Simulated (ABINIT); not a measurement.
# Al2O3 (R-3): making up for missing bands, part 2 of 2

Can a closure trick stand in for empty bands in GW on Al2O3 (R-3)?

ABINIT 10.8.3; LDA and many-body steps on it, plane waves. Known limits of the many-body steps: not at the basis limit; coarse k mesh.

So far. Step 3 (Screening, 2×2×2 mesh, 91 bands, screening to 122.5 eV): Local fields lower ε∞ by 7 %. On a Γ-centred mesh this coarse the value itself is usually too large, while a short band sum pulls it down. Step 4 (91 bands): The gap on the mesh goes from 6.04 eV to 8.48 eV, a correction of +2.43 eV.

## Step 6: 32 bands

This step: G0W0 on LDA, plane waves, norm-conserving pseudopotentials.

The input, run.abi:

```
acell 3*1.0 Angstrom
rprim 
  2.398800013908 1.384947833785 4.462708699993
  -2.398800013908 1.384947833785 4.462708699993
  0.000000000000 -2.769895667501 4.462708700014
ntypat 2
znucl 13 8
natom 10
typat 1 1 1 1 2 2 2 2 2 2
xred 
  0.000000000000 0.000000000000 0.000000000000
  0.500000000000 0.500000000000 0.500000000000
  0.693198150000 0.693198150000 0.693198150000
  0.306801850000 0.306801850000 0.306801850000
  0.396037710000 0.107972520000 0.720361470000
  0.892027480000 0.279638530000 0.603962290000
  0.279638530000 0.603962290000 0.892027480000
  0.720361470000 0.396037710000 0.107972520000
  0.107972520000 0.720361470000 0.396037710000
  0.603962290000 0.892027480000 0.279638530000
pp_dirpath "pseudos"
pseudos "Al.upf, O.upf"
ecut 36
ngkpt 2 2 2
nshiftk 1
shiftk 0 0 0
kptopt 1
chksymbreak 0
istwfk *1
occopt 1
irdwfk 1
optdriver 4
nband 32
gwcalctyp 0
ecutsigx 36
symsigma 1
nkptgw 1
kptgw 
  0.0000000000 0.0000000000 0.0000000000
bdgw 
  23 26
ecuteps 4.5
irdscr 1
ppmodel 1
indata_prefix "in"
outdata_prefix "out"
tmpdata_prefix "tmp"
```

Command:

```console
$ OMP_NUM_THREADS=1 mpirun -n 4 abinit run.abi > log
```

Numbers of over 12 decimals in the logs are rounded to 6 here.

Log:

```text
.Version 10.8.3 of ABINIT. v10.8.2 released Aug 2026.

 Symmetries : space group R-3 (#148); Bravais hR (rhombohedral)
[... echo of the input left out ...]
== DATASET  1 ==================================================================
-   mpi_nproc: 4, omp_nthreads: 1 (-1 if OMP is not activated)

--- !DatasetInfo
iteration_state: {dtset: 1, }
dimensions: {natom: 10, nkpt: 4, mband: 32, nsppol: 1, nspinor: 1, nspden: 1, mpw: 6226, }
cutoff_energies: {ecut:  36.0, pawecutdg:  -1.0, }
electrons: {nelect:   4.80000000E+01, charge:   0.00000000E+00, occopt:   1.00000000E+00, tsmear:   1.00000000E-02, }

 SIGMA: Calculation of the GW corrections

 Based on a program developped by R.W. Godby, V. Olevano, G. Onida, and L. Reining.
 Incorporated in ABINIT by V. Olevano, G.-M. Rignanese, and M. Torrent.
.Using double precision arithmetic ; gwpc =  8

[... cell and pseudopotentials left out ...]
--------------------------------------------------------------------------------

 ==== K-mesh for the wavefunctions ====
 Number of points in the irreducible wedge :     4
[... list of points left out ...]
 Together with  6 symmetry operations and time-reversal symmetry
 yields     8 points in the full Brillouin Zone.

 ==== Q-mesh for screening function ====
 Number of points in the irreducible wedge :     4
[... list of points left out ...]
 Together with  6 symmetry operations and time-reversal symmetry
 yields     8 points in the full Brillouin Zone.

 vcoul_init : cutoff-mode = AUXILIARY_FUNCTION
 q-points for optical limit:   1
     1)      0.000010    0.000020    0.000030
 setmesh: FFT mesh size selected  =    54x   54x   54
          total number of points  =       157464

 Number of electrons calculated from density =   48.0000; Expected =   48.0000
[...]
number of k-points in IBZ                           4
 number of q-points in IBZ                           4
 number of symmetry operations                       6
 number of k-points in BZ                            8
 number of q-points in BZ                            8
 number of frequencies for dSigma/dE                 9
 frequency step for dSigma/dE [eV]                0.25
 number of omega for Sigma on real axis              0
 max omega for Sigma on real axis  [eV]           0.00
 zcut for avoiding poles [eV]                     0.10

 EPSILON^-1 parameters (SCR file):
 dimension of the eps^-1 matrix on file            285
 dimension of the eps^-1 matrix used               285
 number of plane-waves for wavefunctions          6209
 number of bands                                    32
 number of q-points in IBZ                           4
 number of frequencies                               2
 number of real frequencies                          1
 number of imag frequencies                          1

 matrix elements of self-energy operator (all in [eV])

 Perturbative Calculation

--- !SelfEnergy_ee
iteration_state: {dtset: 1, }
kpoint     : [   0.000,    0.000,    0.000, ]
spin       : 1
KS_gap     :    6.045
QP_gap     :   10.376
Delta_QP_KS:    4.332
data: !SigmaeeData |
     Band     E0 <VxcDFT>   SigX SigC(E0)      Z dSigC/dE  Sig(E)    E-E0       E
       23   4.754 -20.034 -25.114   3.800   0.828  -0.208 -21.094  -1.060   3.695
       24   4.754 -20.034 -25.114   3.800   0.828  -0.208 -21.094  -1.060   3.695
       25  10.799 -13.603  -8.392  -1.503   0.882  -0.133 -10.332   3.272  14.071
       26  13.646 -11.983  -6.257  -1.419   0.896  -0.117  -8.125   3.858  17.504

== END DATASET(S) ==============================================================
================================================================================

 -outvars: echo values of variables after computation  --------
           etotal      0.0000000000E+00
            nband          32
             nkpt           4
          spgroup         148
 [... the other variables as echoed above ...]

 Calculation completed.
```

Run time: 5 s. Hardware: 4 MPI ranks of Arm Neoverse N1, shared host; peak memory 0.62 GiB.

Numbers from this step:

```yaml
g0w0_gap_on_the_points_computed: 10.38 eV
starting_gap_on_the_mesh: 6.045 eV
k_of_the_valence_top: 0, 0, 0
k_of_the_conduction_bottom: 0, 0, 0
z_at_the_valence_top: 0.828
z_at_the_conduction_bottom: 0.882
least_direct_g0w0_gap_on_the_computed_points: 10.38 eV
```

Against G0W0 in ABINIT (2×2×2 mesh, 91 bands, screening to 122.5 eV, Godby-Needs plasmon pole), the gap moves by +1.900 eV.

## Step 7: Screening, 2×2×2 mesh, 32 bands, screening to 122.5 eV

This step: RPA screening on LDA, plane waves, norm-conserving pseudopotentials.

run.abi: that of step 6 with these lines changed.

```diff
@@ -31,15 +31,10 @@
 irdwfk 1
-optdriver 4
+optdriver 3
 nband 32
-gwcalctyp 0
-ecutsigx 36
-symsigma 1
-nkptgw 1
-kptgw 
-  0.0000000000 0.0000000000 0.0000000000
-bdgw 
-  23 26
 ecuteps 4.5
-irdscr 1
-ppmodel 1
+inclvkb 2
+awtr 1
+symchi 1
+gwcomp 1
+gwencomp 1.5
 indata_prefix "in"
```

Log:

```text
.Version 10.8.3 of ABINIT. v10.8.2 released Aug 2026.

 Symmetries : space group R-3 (#148); Bravais hR (rhombohedral)
[... echo of the input left out ...]
== DATASET  1 ==================================================================
-   mpi_nproc: 4, omp_nthreads: 1 (-1 if OMP is not activated)

--- !DatasetInfo
iteration_state: {dtset: 1, }
dimensions: {natom: 10, nkpt: 4, mband: 32, nsppol: 1, nspinor: 1, nspden: 1, mpw: 6226, }
cutoff_energies: {ecut:  36.0, pawecutdg:  -1.0, }
[...]
--------------------------------------------------------------------------------
[... chi0 elements left out ...]
 For q-point:  0.000010 0.000020 0.000030
  dielectric constant =   2.3281
  dielectric constant without local fields =   2.3925

  Average fulfillment of the sum rule on Im[epsilon] for q-point    1 :    112.07  [%]
[... wings left out ...]
  q-point number  2        q = ( 0.500000, 0.000000, 0.000000) [r.l.u.]
--------------------------------------------------------------------------------
[... chi0 elements left out ...]
  Average fulfillment of the sum rule on Im[epsilon] for q-point    2 :    126.53  [%]

 [... 2 further q-points ...]
```

Elapsed: 25 s, on 4 MPI ranks; peak memory 1 GiB; 1.7 min of CPU time.

Numbers from this step:

```
ε∞ with local fields, on this mesh, along the program's q direction : 2.328
the same without local fields                                       : 2.393
plasma frequency                                                    : 27.28 eV
plane waves in the screening matrix                                 : 285
```

## Step 8: 32 bands, completed

This step: G0W0 on LDA, plane waves, norm-conserving pseudopotentials.

run.abi: that of step 7 with these lines changed.

```diff
@@ -31,8 +31,15 @@
 irdwfk 1
-optdriver 3
+optdriver 4
 nband 32
+gwcalctyp 0
+ecutsigx 36
+symsigma 1
+nkptgw 1
+kptgw 
+  0.0000000000 0.0000000000 0.0000000000
+bdgw 
+  23 26
 ecuteps 4.5
-inclvkb 2
-awtr 1
-symchi 1
+irdscr 1
+ppmodel 1
 gwcomp 1
```

Log:

```text
.Version 10.8.3 of ABINIT. v10.8.2 released Aug 2026.

 Symmetries : space group R-3 (#148); Bravais hR (rhombohedral)
[... echo of the input left out ...]
== DATASET  1 ==================================================================
-   mpi_nproc: 4, omp_nthreads: 1 (-1 if OMP is not activated)

--- !DatasetInfo
iteration_state: {dtset: 1, }
dimensions: {natom: 10, nkpt: 4, mband: 32, nsppol: 1, nspinor: 1, nspden: 1, mpw: 6226, }
cutoff_energies: {ecut:  36.0, pawecutdg:  -1.0, }
[...]
24   4.754 -20.034 -25.114   2.968   0.851  -0.176 -21.830  -1.796   2.958
       25  10.799 -13.603  -8.392  -2.888   0.886  -0.128 -11.544   2.059  12.858
       26  13.646 -11.983  -6.257  -3.021   0.901  -0.110  -9.545   2.438  16.084

== END DATASET(S) ==============================================================
================================================================================

 -outvars: echo values of variables after computation  --------
           etotal      0.0000000000E+00
            nband          32
             nkpt           4
          spgroup         148
 [... the other variables as echoed above ...]

 Calculation completed.
```

Wall time 5.1 s (4 MPI ranks); peak memory 0.62 GiB; 20 s of CPU time.

Numbers from this step:

```
G0W0 gap on the points computed              : 9.9 eV
starting gap on the mesh                     : 6.045 eV
k of the valence top                         : 0, 0, 0
k of the conduction bottom                   : 0, 0, 0
least direct G0W0 gap on the computed points : 9.9 eV
```

Against G0W0 in ABINIT (2×2×2 mesh, 91 bands, screening to 122.5 eV, Godby-Needs plasmon pole), the gap moves by +1.424 eV.

## Step 9: Screening, 2×2×2 mesh, 47 bands, screening to 122.5 eV

This step: RPA screening on LDA, plane waves, norm-conserving pseudopotentials.

run.abi: that of step 8 with these lines changed.

```diff
@@ -31,17 +31,8 @@
 irdwfk 1
-optdriver 4
-nband 32
-gwcalctyp 0
-ecutsigx 36
-symsigma 1
-nkptgw 1
-kptgw 
-  0.0000000000 0.0000000000 0.0000000000
-bdgw 
-  23 26
+optdriver 3
+nband 47
 ecuteps 4.5
-irdscr 1
-ppmodel 1
-gwcomp 1
-gwencomp 1.5
+inclvkb 2
+awtr 1
+symchi 1
 indata_prefix "in"
```

Log:

```text
.Version 10.8.3 of ABINIT. v10.8.2 released Aug 2026.

 Symmetries : space group R-3 (#148); Bravais hR (rhombohedral)
[... echo of the input left out ...]
== DATASET  1 ==================================================================
-   mpi_nproc: 4, omp_nthreads: 1 (-1 if OMP is not activated)

--- !DatasetInfo
iteration_state: {dtset: 1, }
dimensions: {natom: 10, nkpt: 4, mband: 47, nsppol: 1, nspinor: 1, nspden: 1, mpw: 6226, }
cutoff_energies: {ecut:  36.0, pawecutdg:  -1.0, }
[...]
--------------------------------------------------------------------------------
[... chi0 elements left out ...]
 For q-point:  0.000010 0.000020 0.000030
  dielectric constant =   2.9267
  dielectric constant without local fields =   3.1042

  Average fulfillment of the sum rule on Im[epsilon] for q-point    1 :     20.05  [%]
[... wings left out ...]
  q-point number  2        q = ( 0.500000, 0.000000, 0.000000) [r.l.u.]
--------------------------------------------------------------------------------
[... chi0 elements left out ...]
  Average fulfillment of the sum rule on Im[epsilon] for q-point    2 :     29.03  [%]

 [... 2 further q-points ...]
```

Elapsed: 18 s, on 4 MPI ranks; peak memory 0.95 GiB.

This step gave:

- ε∞ with local fields, on this mesh, along the program's q direction: 2.927
- the same without local fields: 3.104
- plasma frequency: 27.28 eV
- plane waves in the screening matrix: 285

## Step 10: 47 bands

This step: G0W0 on LDA, plane waves, norm-conserving pseudopotentials.

run.abi: that of step 9 with these lines changed.

```diff
@@ -31,8 +31,15 @@
 irdwfk 1
-optdriver 3
+optdriver 4
 nband 47
+gwcalctyp 0
+ecutsigx 36
+symsigma 1
+nkptgw 1
+kptgw 
+  0.0000000000 0.0000000000 0.0000000000
+bdgw 
+  23 26
 ecuteps 4.5
-inclvkb 2
-awtr 1
-symchi 1
+irdscr 1
+ppmodel 1
 indata_prefix "in"
```

Log:

```text
.Version 10.8.3 of ABINIT. v10.8.2 released Aug 2026.

 Symmetries : space group R-3 (#148); Bravais hR (rhombohedral)
[... echo of the input left out ...]
== DATASET  1 ==================================================================
-   mpi_nproc: 4, omp_nthreads: 1 (-1 if OMP is not activated)

--- !DatasetInfo
iteration_state: {dtset: 1, }
dimensions: {natom: 10, nkpt: 4, mband: 47, nsppol: 1, nspinor: 1, nspden: 1, mpw: 6226, }
cutoff_energies: {ecut:  36.0, pawecutdg:  -1.0, }
[...]
24   4.754 -20.034 -25.114   4.584   0.817  -0.225 -20.439  -0.405   4.349
       25  10.799 -13.603  -8.392  -2.346   0.865  -0.157 -11.126   2.478  13.277
       26  13.646 -11.983  -6.257  -2.484   0.872  -0.147  -9.156   2.827  16.473

== END DATASET(S) ==============================================================
================================================================================

 -outvars: echo values of variables after computation  --------
           etotal      0.0000000000E+00
            nband          47
             nkpt           4
          spgroup         148
 [... the other variables as echoed above ...]

 Calculation completed.
```

The job ended after 5.1 s (4 MPI ranks; peak memory 0.63 GiB).

This step gave:

- G0W0 gap on the points computed: 8.928 eV
- starting gap on the mesh: 6.045 eV
- k of the valence top: 0, 0, 0
- k of the conduction bottom: 0, 0, 0
- least direct G0W0 gap on the computed points: 8.928 eV

Against G0W0 in ABINIT (2×2×2 mesh, 91 bands, screening to 122.5 eV, Godby-Needs plasmon pole), the gap moves by +0.452 eV.

## Step 11: Screening, 2×2×2 mesh, 47 bands, screening to 122.5 eV

This step: RPA screening on LDA, plane waves, norm-conserving pseudopotentials.

run.abi: that of step 10 with these lines changed.

```diff
@@ -31,15 +31,10 @@
 irdwfk 1
-optdriver 4
+optdriver 3
 nband 47
-gwcalctyp 0
-ecutsigx 36
-symsigma 1
-nkptgw 1
-kptgw 
-  0.0000000000 0.0000000000 0.0000000000
-bdgw 
-  23 26
 ecuteps 4.5
-irdscr 1
-ppmodel 1
+inclvkb 2
+awtr 1
+symchi 1
+gwcomp 1
+gwencomp 3
 indata_prefix "in"
```

Log:

```text
.Version 10.8.3 of ABINIT. v10.8.2 released Aug 2026.

 Symmetries : space group R-3 (#148); Bravais hR (rhombohedral)
[... echo of the input left out ...]
== DATASET  1 ==================================================================
-   mpi_nproc: 4, omp_nthreads: 1 (-1 if OMP is not activated)

--- !DatasetInfo
iteration_state: {dtset: 1, }
dimensions: {natom: 10, nkpt: 4, mband: 47, nsppol: 1, nspinor: 1, nspden: 1, mpw: 6226, }
cutoff_energies: {ecut:  36.0, pawecutdg:  -1.0, }
[...]
--------------------------------------------------------------------------------
[... chi0 elements left out ...]
 For q-point:  0.000010 0.000020 0.000030
  dielectric constant =   2.9363
  dielectric constant without local fields =   3.1042

  Average fulfillment of the sum rule on Im[epsilon] for q-point    1 :    162.94  [%]
[... wings left out ...]
  q-point number  2        q = ( 0.500000, 0.000000, 0.000000) [r.l.u.]
--------------------------------------------------------------------------------
[... chi0 elements left out ...]
  Average fulfillment of the sum rule on Im[epsilon] for q-point    2 :    164.45  [%]

 [... 2 further q-points ...]
```

Run time: 41 s. Hardware: 4 MPI ranks; peak memory 1.1 GiB.

This step gave:

* ε∞ with local fields, on this mesh, along the program's q direction: 2.936
* the same without local fields: 3.104
* plasma frequency: 27.28 eV
* plane waves in the screening matrix: 285

## Step 12: 47 bands, completed

This step: G0W0 on LDA, plane waves, norm-conserving pseudopotentials.

run.abi: that of step 11 with these lines changed.

```diff
@@ -31,8 +31,15 @@
 irdwfk 1
-optdriver 3
+optdriver 4
 nband 47
+gwcalctyp 0
+ecutsigx 36
+symsigma 1
+nkptgw 1
+kptgw 
+  0.0000000000 0.0000000000 0.0000000000
+bdgw 
+  23 26
 ecuteps 4.5
-inclvkb 2
-awtr 1
-symchi 1
+irdscr 1
+ppmodel 1
 gwcomp 1
```

Log:

```text
.Version 10.8.3 of ABINIT. v10.8.2 released Aug 2026.

 Symmetries : space group R-3 (#148); Bravais hR (rhombohedral)
[... echo of the input left out ...]
== DATASET  1 ==================================================================
-   mpi_nproc: 4, omp_nthreads: 1 (-1 if OMP is not activated)

--- !DatasetInfo
iteration_state: {dtset: 1, }
dimensions: {natom: 10, nkpt: 4, mband: 47, nsppol: 1, nspinor: 1, nspden: 1, mpw: 6226, }
cutoff_energies: {ecut:  36.0, pawecutdg:  -1.0, }
[...]
24   4.754 -20.034 -25.114   3.979   0.823  -0.214 -20.940  -0.906   3.848
       25  10.799 -13.603  -8.392  -2.993   0.867  -0.153 -11.680   1.923  12.722
       26  13.646 -11.983  -6.257  -3.184   0.875  -0.143  -9.758   2.225  15.871

== END DATASET(S) ==============================================================
================================================================================

 -outvars: echo values of variables after computation  --------
           etotal      0.0000000000E+00
            nband          47
             nkpt           4
          spgroup         148
 [... the other variables as echoed above ...]

 Calculation completed.
```

Wall time 5.3 s (4 MPI ranks); peak memory 0.63 GiB.

This step gave:

```yaml
g0w0_gap_on_the_points_computed: 8.874 eV
starting_gap_on_the_mesh: 6.045 eV
k_of_the_valence_top: 0, 0, 0
k_of_the_conduction_bottom: 0, 0, 0
least_direct_g0w0_gap_on_the_computed_points: 8.874 eV
```

Against G0W0 in ABINIT (2×2×2 mesh, 91 bands, screening to 122.5 eV, Godby-Needs plasmon pole), the gap moves by +0.398 eV.

## Step 13: Side by side

Times are wall times on 4 MPI ranks of Arm Neoverse N1, shared host, good to a factor of about two. A run's time includes the screening step that it read.

```
                run   mesh  bands  screening cutoff (eV)  DFT gap (eV)  gap on the mesh (eV)  direct (eV)  ε∞ used  time
           91 bands  2×2×2     91                  122.5         6.045                 8.476        8.476     3.03  49 s
           32 bands  2×2×2     32                  122.5         6.045                10.376       10.376     2.32  14 s
32 bands, completed  2×2×2     32                  122.5         6.045                 9.900        9.900     2.33  30 s
           47 bands  2×2×2     47                  122.5         6.045                 8.928        8.928     2.93  23 s
47 bands, completed  2×2×2     47                  122.5         6.045                 8.874        8.874     2.94  46 s
```

## Step 14: Results

* 91 bands: 8.476 eV
* 32 bands: 10.376 eV
* 32 bands, completed: 9.900 eV
* 47 bands: 8.928 eV
* 47 bands, completed: 8.874 eV

**Reading.** 32 bands: +1.900 eV against 91 bands. 32 bands, completed: +1.424 eV against 91 bands. 47 bands: +0.452 eV against 91 bands. 47 bands, completed: +0.398 eV against 91 bands. The row with most bands is itself short of the limit, so it is no exact reference, and agreement of a truncated run with it can be a cancellation between the edges. In the G0W0 runs levels were corrected at 1 k point alone, so a gap called «on the mesh» is the least over those, and an edge elsewhere would be missed. The 2×2×2 mesh is coarse for this cell, which bears on the long-range parts of exchange and screening.

[Paths, hosts, dates, memory and timing lines, banners, echoed tables and standing remarks are left out of the program output.]

[Logs are printed without paths, hosts, clocks, repeated set-up lines and the standing remarks that a program may print on its own settings, such as how far it seeks lower states.]

[Runs of the session that timed out or met a known fault of the program may be left out.]

[Hosts, paths, dates, database ids (printed as entryN), source tags and the programs' standing remarks are cut or masked in the printed files.]

[G0W0 gaps are taken among the corrected bands and points alone; a level outside them can change the order at an edge.]

[Where the unnamed code stands beside ABINIT at settings called matched, ABINIT's density can come from a denser mesh and the files from another edition; pairs whose starting gaps differed by over 0.03 eV were left out, so agreement reads better than it is.]
